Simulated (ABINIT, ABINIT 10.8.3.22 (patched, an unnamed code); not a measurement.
# How the form of the self-energy moves the gap of TlBr (Pm-3m)

Aim: compare treatments of exchange, screening and correlation for the gap of TlBr (Pm-3m).

Main program and level: ABINIT 10.8.3.22 (patched build); PBE and many-body steps on it, plane waves.

### Step 1. Set-up

Symmetry: Pm-3m, No. 221, cubic system. The conventional cell has a = 3.980 Å, b = 3.980 Å, c = 3.980 Å, α = 90.00°, β = 90.00°, γ = 90.00°. Nearest to Tl lie 8 Br at 3.45 Å. Nearest to Br lie 8 Tl at 3.45 Å. Farther neighbours and most contacts between anions are not listed.

The cell and positions come from the Crystallography Open Database and are kept as given unless a step says otherwise. Spin-orbit coupling is left out unless a step names it.

### Step 2. Empty states on the mesh, 2×2×2 mesh, 122 bands

This step: ABINIT 10.8.3.22 (patched build); DFT, PBE, plane waves, norm-conserving pseudopotentials.

The sums over transitions need many empty states on a uniform mesh; this step solves for them.

run.abi reads:

```
acell 3*1.0 Angstrom
rprim 
  3.980000000000 0.000000000000 0.000000000000
  0.000000000000 3.980000000000 0.000000000000
  0.000000000000 0.000000000000 3.980000000000
ntypat 2
znucl 81 35
natom 2
typat 1 2
xred 
  0.000000000000 0.000000000000 0.000000000000
  0.500000000000 0.500000000000 0.500000000000
pp_dirpath "pseudos"
pseudos "Tl.upf, Br.upf"
ecut 27
ngkpt 2 2 2
nshiftk 1
shiftk 0 0 0
kptopt 1
chksymbreak 0
iscf -2
irdden 1
istwfk *1
nband 122
nbdbuf 10
tolwfr 1e-09
nstep 60
prtvol 0
indata_prefix "in"
outdata_prefix "out"
tmpdata_prefix "tmp"
```

On the command line:

```
abinit run.abi > log
```

Numbers of over 12 decimals in the logs are rounded to 6 here.

What it wrote:

```text
.Version 10.8.3.22 of ABINIT. v10.8.2 released Aug 2026.

 Symmetries : space group Pm -3 m (#221); Bravais cP (primitive cubic)
[... echo of the input left out ...]
== DATASET  1 ==================================================================
-   mpi_nproc: 1, omp_nthreads: -1 (-1 if OMP is not activated)

--- !DatasetInfo
iteration_state: {dtset: 1, }
dimensions: {natom: 2, nkpt: 4, mband: 122, nsppol: 1, nspinor: 1, nspden: 1, mpw: 2897, }
cutoff_energies: {ecut:  27.0, pawecutdg:  -1.0, }
[...]
2.79840    2.79840    2.82575    2.87128    2.87128    2.90420    2.90420    2.90420
   2.92484    2.92484    2.93833    2.93833    2.93833    3.00665    3.00709    3.00889
   3.01448    3.01539
 prteigrs : prtvol=0 or 1, do not print more k-points.

== END DATASET(S) ==============================================================
================================================================================

 -outvars: echo values of variables after computation  --------
            nband         122
             nkpt           4
          spgroup         221
 [... the other variables as echoed above ...]

 Calculation completed.
```

Run time: 39 s. Hardware: 1 MPI rank of Arm Neoverse V2, shared host; peak memory 0.08 GiB.

Numbers from this step:

```yaml
gap: 1.863 eV
k_of_the_valence_top: 0.5, 0, 0
k_of_the_conduction_bottom: 0.5, 0, 0
least_direct_gap: 1.863 eV
k_points_computed: 4
lowest_point_of_the_top_converged_band_above_the_valence_top: 72.5347 eV
```

On this mesh the gap is 1.863 eV.

The density comes from a self-consistent run that is not shown.

### Step 3. Screening, 2×2×2 mesh, 51 bands, screening to 114.3 eV

The RPA dielectric matrix is built and inverted for each q.

This step: RPA screening on PBE, plane waves, norm-conserving pseudopotentials.

run.abi: that of step 2 with these lines changed.

```diff
@@ -20,10 +20,11 @@
 chksymbreak 0
-iscf -2
-irdden 1
 istwfk *1
-nband 122
-nbdbuf 10
-tolwfr 1e-09
-nstep 60
-prtvol 0
+occopt 1
+irdwfk 1
+optdriver 3
+nband 51
+ecuteps 4.2
+inclvkb 2
+awtr 1
+symchi 1
 indata_prefix "in"
```

On the command line:

```
abinit run.abi > log
```

What it wrote:

```text
.Version 10.8.3.22 of ABINIT. v10.8.2 released Aug 2026.

 Symmetries : space group Pm -3 m (#221); Bravais cP (primitive cubic)
[... echo of the input left out ...]
== DATASET  1 ==================================================================
-   mpi_nproc: 1, omp_nthreads: -1 (-1 if OMP is not activated)

--- !DatasetInfo
iteration_state: {dtset: 1, }
dimensions: {natom: 2, nkpt: 4, mband: 51, nsppol: 1, nspinor: 1, nspden: 1, mpw: 2897, }
cutoff_energies: {ecut:  27.0, pawecutdg:  -1.0, }
electrons: {nelect:   2.00000000E+01, charge:   0.00000000E+00, occopt:   1.00000000E+00, tsmear:   1.00000000E-02, }

 SCREENING: Calculation of the susceptibility and dielectric matrices

 Based on a program developped by R.W. Godby, V. Olevano, G. Onida, and L. Reining.
 Incorporated in ABINIT by V. Olevano, G.-M. Rignanese, and M. Torrent.
.Using double precision arithmetic ; gwpc =  8

[... cell and pseudopotentials left out ...]
--------------------------------------------------------------------------------

 ==== K-mesh for the wavefunctions ====
 Number of points in the irreducible wedge :     4
[... list of points left out ...]
 Together with 48 symmetry operations and time-reversal symmetry
 yields     8 points in the full Brillouin Zone.

 ==== Q-mesh for the screening function ====
 Number of points in the irreducible wedge :     4
[... list of points left out ...]
 Together with 48 symmetry operations and time-reversal symmetry
 yields     8 points in the full Brillouin Zone.

 setmesh: FFT mesh size selected  =    25x   25x   25
          total number of points  =        15625

 vcoul_init : cutoff-mode = AUXILIARY_FUNCTION
 q-points for optical limit:   1
     1)      0.000010    0.000020    0.000030

- screening: taking advantage of time-reversal symmetry
- Maximum band index for partially occupied states nbvw = 10
- Remaining bands to be divided among processors   nbcw = 41
- Number of bands treated by each node ~41

 Number of electrons calculated from density =   20.0000; Expected =   20.0000
 average of density, n =  0.047009
 r_s =    1.7189
 omega_plasma =   20.9145 [eV]

 calculating chi0 at frequencies [eV] :
  1    0.000000E+00    0.000000E+00
  2    0.000000E+00    2.091451E+01

--------------------------------------------------------------------------------
  q-point number  1        q = ( 0.000000, 0.000000, 0.000000) [r.l.u.]
--------------------------------------------------------------------------------
[... chi0 elements left out ...]
 For q-point:  0.000010 0.000020 0.000030
  dielectric constant =  15.9597
  dielectric constant without local fields =  18.1660

  Average fulfillment of the sum rule on Im[epsilon] for q-point    1 :     61.33  [%]
[... wings left out ...]
  q-point number  2        q = ( 0.500000, 0.000000, 0.000000) [r.l.u.]
--------------------------------------------------------------------------------
[... chi0 elements left out ...]
  Average fulfillment of the sum rule on Im[epsilon] for q-point    2 :     79.92  [%]

 [... 2 further q-points ...]
```

Wall time 4.7 s (1 MPI rank); peak memory 0.12 GiB.

This step gave:

```yaml
eps_infinity_with_local_fields_on_this_mesh_along_the_program_s_q_direction: 15.96
the_same_without_local_fields: 18.17
plasma_frequency: 20.91 eV
plane_waves_in_the_screening_matrix: 179
```

Local fields lower ε∞ by 12 %. On a Γ-centred mesh this coarse the value itself is usually too large, while a short band sum pulls it down.

### Step 4. G0W0, Godby-Needs plasmon pole

The self-energy is evaluated for the states that the input lists, and the levels follow from it, in one-shot runs by the linearised quasiparticle equation.

This step: G0W0 on PBE, plane waves, norm-conserving pseudopotentials.

run.abi: that of step 3 with these lines changed.

```diff
@@ -23,8 +23,17 @@
 irdwfk 1
-optdriver 3
+optdriver 4
 nband 51
+gwcalctyp 0
+ecutsigx 27
+symsigma 1
+nkptgw 2
+kptgw 
+  0.5000000000 0.0000000000 0.0000000000
+  0.0000000000 0.0000000000 0.0000000000
+bdgw 
+  8 13
+  8 12
 ecuteps 4.2
-inclvkb 2
-awtr 1
-symchi 1
+irdscr 1
+ppmodel 1
 indata_prefix "in"
```

On the command line:

```
abinit run.abi > log
```

What it wrote:

```text
.Version 10.8.3.22 of ABINIT. v10.8.2 released Aug 2026.

 Symmetries : space group Pm -3 m (#221); Bravais cP (primitive cubic)
[... echo of the input left out ...]
== DATASET  1 ==================================================================
-   mpi_nproc: 1, omp_nthreads: -1 (-1 if OMP is not activated)

--- !DatasetInfo
iteration_state: {dtset: 1, }
dimensions: {natom: 2, nkpt: 4, mband: 51, nsppol: 1, nspinor: 1, nspden: 1, mpw: 2897, }
cutoff_energies: {ecut:  27.0, pawecutdg:  -1.0, }
electrons: {nelect:   2.00000000E+01, charge:   0.00000000E+00, occopt:   1.00000000E+00, tsmear:   1.00000000E-02, }

 SIGMA: Calculation of the GW corrections

 Based on a program developped by R.W. Godby, V. Olevano, G. Onida, and L. Reining.
 Incorporated in ABINIT by V. Olevano, G.-M. Rignanese, and M. Torrent.
.Using double precision arithmetic ; gwpc =  8

[... cell and pseudopotentials left out ...]
--------------------------------------------------------------------------------

 ==== K-mesh for the wavefunctions ====
 Number of points in the irreducible wedge :     4
[... list of points left out ...]
 Together with 48 symmetry operations and time-reversal symmetry
 yields     8 points in the full Brillouin Zone.

 ==== Q-mesh for screening function ====
 Number of points in the irreducible wedge :     4
[... list of points left out ...]
 Together with 48 symmetry operations and time-reversal symmetry
 yields     8 points in the full Brillouin Zone.

 vcoul_init : cutoff-mode = AUXILIARY_FUNCTION
 q-points for optical limit:   1
     1)      0.000010    0.000020    0.000030
 setmesh: FFT mesh size selected  =    36x   36x   36
          total number of points  =        46656

 Number of electrons calculated from density =   20.0000; Expected =   20.0000
 average of density, n =  0.047009
 r_s =    1.7189
 omega_plasma =   20.9145 [eV]

 === KS Band Gaps ===
  >>>> For spin  1
   Minimum direct gap =   1.8632 [eV], located at k-point      :   0.5000  0.0000  0.0000
   Fundamental gap    =   1.8632 [eV], Top of valence bands at :   0.5000  0.0000  0.0000
                                       Bottom of conduction at :   0.5000  0.0000  0.0000
 SIGMA fundamental parameters:
 PLASMON POLE MODEL  1
 number of plane-waves for SigmaX                 2897
 number of plane-waves for SigmaC and W            179
 number of plane-waves for wavefunctions          2897
 number of bands                                    51
 number of independent spin polarizations            1
 number of spinorial components                      1
 number of k-points in IBZ                           4
 number of q-points in IBZ                           4
 number of symmetry operations                      48
 number of k-points in BZ                            8
 number of q-points in BZ                            8
 number of frequencies for dSigma/dE                 9
 frequency step for dSigma/dE [eV]                0.25
 number of omega for Sigma on real axis              0
 max omega for Sigma on real axis  [eV]           0.00
 zcut for avoiding poles [eV]                     0.10

 EPSILON^-1 parameters (SCR file):
 dimension of the eps^-1 matrix on file            179
 dimension of the eps^-1 matrix used               179
 number of plane-waves for wavefunctions          2897
 number of bands                                    51
 number of q-points in IBZ                           4
 number of frequencies                               2
 number of real frequencies                          1
 number of imag frequencies                          1

 matrix elements of self-energy operator (all in [eV])

 Perturbative Calculation

--- !SelfEnergy_ee
iteration_state: {dtset: 1, }
kpoint     : [   0.500,    0.000,    0.000, ]
spin       : 1
KS_gap     :    1.863
QP_gap     :    2.329
Delta_QP_KS:    0.466
data: !SigmaeeData |
     Band     E0 <VxcDFT>   SigX SigC(E0)      Z dSigC/dE  Sig(E)    E-E0       E
        8   1.391 -13.101 -16.613   3.283   0.781  -0.281 -13.279  -0.178   1.213
        9   1.391 -13.101 -16.613   3.283   0.781  -0.281 -13.279  -0.178   1.213
       10   2.190 -13.375 -15.870   2.209   0.793  -0.262 -13.601  -0.226   1.964
       11   4.053  -8.537  -5.207  -3.035   0.815  -0.227  -8.296   0.240   4.294
       12   7.964  -9.384  -5.600  -3.211   0.812  -0.232  -8.919   0.465   8.428
       13   7.964  -9.384  -5.600  -3.211   0.812  -0.232  -8.919   0.465   8.428

--- !SelfEnergy_ee
iteration_state: {dtset: 1, }
kpoint     : [   0.000,    0.000,    0.000, ]
spin       : 1
KS_gap     :    8.318
QP_gap     :    9.145
Delta_QP_KS:    0.827
data: !SigmaeeData |
     Band     E0 <VxcDFT>   SigX SigC(E0)      Z dSigC/dE  Sig(E)    E-E0       E
        8   0.893 -12.426 -16.077   3.278   0.779  -0.283 -12.717  -0.291   0.601
        9   0.893 -12.426 -16.077   3.278   0.779  -0.283 -12.717  -0.291   0.601
       10   0.893 -12.426 -16.077   3.278   0.779  -0.283 -12.717  -0.291   0.601
       11   9.211  -7.982  -3.334  -3.988   0.812  -0.231  -7.446   0.536   9.747
       12   9.211  -7.982  -3.334  -3.988   0.812  -0.231  -7.446   0.536   9.747

== END DATASET(S) ==============================================================
================================================================================

 -outvars: echo values of variables after computation  --------
           etotal      0.0000000000E+00
            nband          51
             nkpt           4
          spgroup         221
 [... the other variables as echoed above ...]

 Calculation completed.
```

The job ended after 5.7 s (1 MPI rank; peak memory 0.14 GiB).

Numbers from this step:

| Quantity | Value |
| --- | --- |
| G0W0 gap on the points computed | 2.330 eV |
| starting gap on the mesh | 1.863 eV |
| k of the valence top | 0.5, 0, 0 |
| k of the conduction bottom | 0.5, 0, 0 |
| Z at the valence top | 0.793 |
| Z at the conduction bottom | 0.815 |
| least direct G0W0 gap on the computed points | 2.330 eV |

The gap on the mesh goes from 1.86 eV to 2.33 eV, a correction of +0.47 eV.

### Step 5. G0W0, Hybertsen-Louie plasmon pole

run.abi: that of step 4 with these lines changed.

```diff
@@ -37,3 +37,3 @@
 irdscr 1
-ppmodel 1
+ppmodel 2
 indata_prefix "in"
```

On the command line:

```
abinit run.abi > log
```

What it wrote:

```text
.Version 10.8.3.22 of ABINIT. v10.8.2 released Aug 2026.

 Symmetries : space group Pm -3 m (#221); Bravais cP (primitive cubic)
[... echo of the input left out ...]
== DATASET  1 ==================================================================
-   mpi_nproc: 1, omp_nthreads: -1 (-1 if OMP is not activated)

--- !DatasetInfo
iteration_state: {dtset: 1, }
dimensions: {natom: 2, nkpt: 4, mband: 51, nsppol: 1, nspinor: 1, nspden: 1, mpw: 2897, }
cutoff_energies: {ecut:  27.0, pawecutdg:  -1.0, }
electrons: {nelect:   2.00000000E+01, charge:   0.00000000E+00, occopt:   1.00000000E+00, tsmear:   1.00000000E-02, }

 SIGMA: Calculation of the GW corrections

 Based on a program developped by R.W. Godby, V. Olevano, G. Onida, and L. Reining.
 Incorporated in ABINIT by V. Olevano, G.-M. Rignanese, and M. Torrent.
.Using double precision arithmetic ; gwpc =  8

[... cell and pseudopotentials left out ...]
--------------------------------------------------------------------------------

 ==== K-mesh for the wavefunctions ====
 Number of points in the irreducible wedge :     4
[... list of points left out ...]
 Together with 48 symmetry operations and time-reversal symmetry
 yields     8 points in the full Brillouin Zone.

 ==== Q-mesh for screening function ====
 Number of points in the irreducible wedge :     4
[... list of points left out ...]
 Together with 48 symmetry operations and time-reversal symmetry
 yields     8 points in the full Brillouin Zone.

 vcoul_init : cutoff-mode = AUXILIARY_FUNCTION
 q-points for optical limit:   1
     1)      0.000010    0.000020    0.000030
 setmesh: FFT mesh size selected  =    36x   36x   36
          total number of points  =        46656

 Number of electrons calculated from density =   20.0000; Expected =   20.0000
[...]
number of omega for Sigma on real axis              0
 max omega for Sigma on real axis  [eV]           0.00
 zcut for avoiding poles [eV]                     0.10

 EPSILON^-1 parameters (SCR file):
 dimension of the eps^-1 matrix on file            179
 dimension of the eps^-1 matrix used               179
 number of plane-waves for wavefunctions          2897
 number of bands                                    51
 number of q-points in IBZ                           4
 number of frequencies                               2
 number of real frequencies                          1
 number of imag frequencies                          1

 matrix elements of self-energy operator (all in [eV])

 Perturbative Calculation

--- !SelfEnergy_ee
iteration_state: {dtset: 1, }
kpoint     : [   0.500,    0.000,    0.000, ]
spin       : 1
KS_gap     :    1.863
QP_gap     :    2.337
Delta_QP_KS:    0.473
data: !SigmaeeData |
     Band     E0 <VxcDFT>   SigX SigC(E0)      Z dSigC/dE  Sig(E)    E-E0       E
        8   1.391 -13.101 -16.613   2.995   0.825  -0.212 -13.528  -0.427   0.965
        9   1.391 -13.101 -16.613   2.995   0.825  -0.212 -13.528  -0.427   0.965
       10   2.190 -13.375 -15.870   2.011   0.831  -0.203 -13.777  -0.401   1.789
[...]
--- !SelfEnergy_ee
iteration_state: {dtset: 1, }
kpoint     : [   0.000,    0.000,    0.000, ]
spin       : 1
KS_gap     :    8.318
QP_gap     :    9.311
Delta_QP_KS:    0.993
data: !SigmaeeData |
     Band     E0 <VxcDFT>   SigX SigC(E0)      Z dSigC/dE  Sig(E)    E-E0       E
[...]
11   9.211  -7.982  -3.334  -4.118   0.844  -0.184  -7.534   0.447   9.658
       12   9.211  -7.982  -3.334  -4.118   0.844  -0.184  -7.534   0.447   9.658

== END DATASET(S) ==============================================================
================================================================================

 -outvars: echo values of variables after computation  --------
           etotal      0.0000000000E+00
            nband          51
             nkpt           4
          spgroup         221
 [... the other variables as echoed above ...]

 Calculation completed.
```

The job ended after 5.6 s (1 MPI rank; peak memory 0.14 GiB).

This step gave:

| Quantity | Value |
| --- | --- |
| G0W0 gap on the points computed | 2.337 eV |
| starting gap on the mesh | 1.863 eV |
| k of the valence top | 0.5, 0, 0 |
| k of the conduction bottom | 0.5, 0, 0 |
| Z at the valence top | 0.831 |
| Z at the conduction bottom | 0.843 |
| least direct G0W0 gap on the computed points | 2.337 eV |

Against G0W0 in ABINIT (2×2×2 mesh, 51 bands, screening to 114.3 eV, Godby-Needs plasmon pole), the gap moves by +0.007 eV.

### Step 6. G0W0, von der Linden-Horsch plasmon pole

run.abi: that of step 5 with these lines changed.

```diff
@@ -37,3 +37,3 @@
 irdscr 1
-ppmodel 2
+ppmodel 3
 indata_prefix "in"
```

On the command line:

```
abinit run.abi > log
```

What it wrote:

```text
.Version 10.8.3.22 of ABINIT. v10.8.2 released Aug 2026.

 Symmetries : space group Pm -3 m (#221); Bravais cP (primitive cubic)
[... echo of the input left out ...]
== DATASET  1 ==================================================================
-   mpi_nproc: 1, omp_nthreads: -1 (-1 if OMP is not activated)

--- !DatasetInfo
iteration_state: {dtset: 1, }
dimensions: {natom: 2, nkpt: 4, mband: 51, nsppol: 1, nspinor: 1, nspden: 1, mpw: 2897, }
cutoff_energies: {ecut:  27.0, pawecutdg:  -1.0, }
[...]
Band     E0 <VxcDFT>   SigX SigC(E0)      Z dSigC/dE  Sig(E)    E-E0       E
[...]
11   9.211  -7.982  -3.334  -4.190   0.857  -0.166  -7.589   0.393   9.603
       12   9.211  -7.982  -3.334  -4.190   0.857  -0.166  -7.589   0.393   9.603

== END DATASET(S) ==============================================================
================================================================================

 -outvars: echo values of variables after computation  --------
           etotal      0.0000000000E+00
            nband          51
             nkpt           4
          spgroup         221
 [... the other variables as echoed above ...]

 Calculation completed.
```

The job ended after 3.4 s (1 MPI rank; peak memory 0.13 GiB).

This step gave:

- G0W0 gap on the points computed: 2.335 eV
- starting gap on the mesh: 1.863 eV
- k of the valence top: 0.5, 0, 0
- k of the conduction bottom: 0.5, 0, 0
- least direct G0W0 gap on the computed points: 2.335 eV

Against G0W0 in ABINIT (2×2×2 mesh, 51 bands, screening to 114.3 eV, Godby-Needs plasmon pole), the gap moves by +0.005 eV.

(Part 1 of 2 ends here.)

[Paths, hosts, dates, memory and timing lines, banners, echoed tables and standing remarks are left out of the program output.]

[Logs are printed without paths, hosts, clocks, repeated set-up lines and the standing remarks that a program may print on its own settings, such as how far it seeks lower states.]

[Runs of the session that timed out or met a known fault of the program may be left out.]

[Hosts, paths, dates, database ids (printed as entryN), source tags and the programs' standing remarks are cut or masked in the printed files.]

[G0W0 gaps are taken among the corrected bands and points alone; a level outside them can change the order at an edge.]

[Where the unnamed code stands beside ABINIT at settings called matched, ABINIT's density can come from a denser mesh and the files from another edition; pairs whose starting gaps differed by over 0.03 eV were left out, so agreement reads better than it is.]
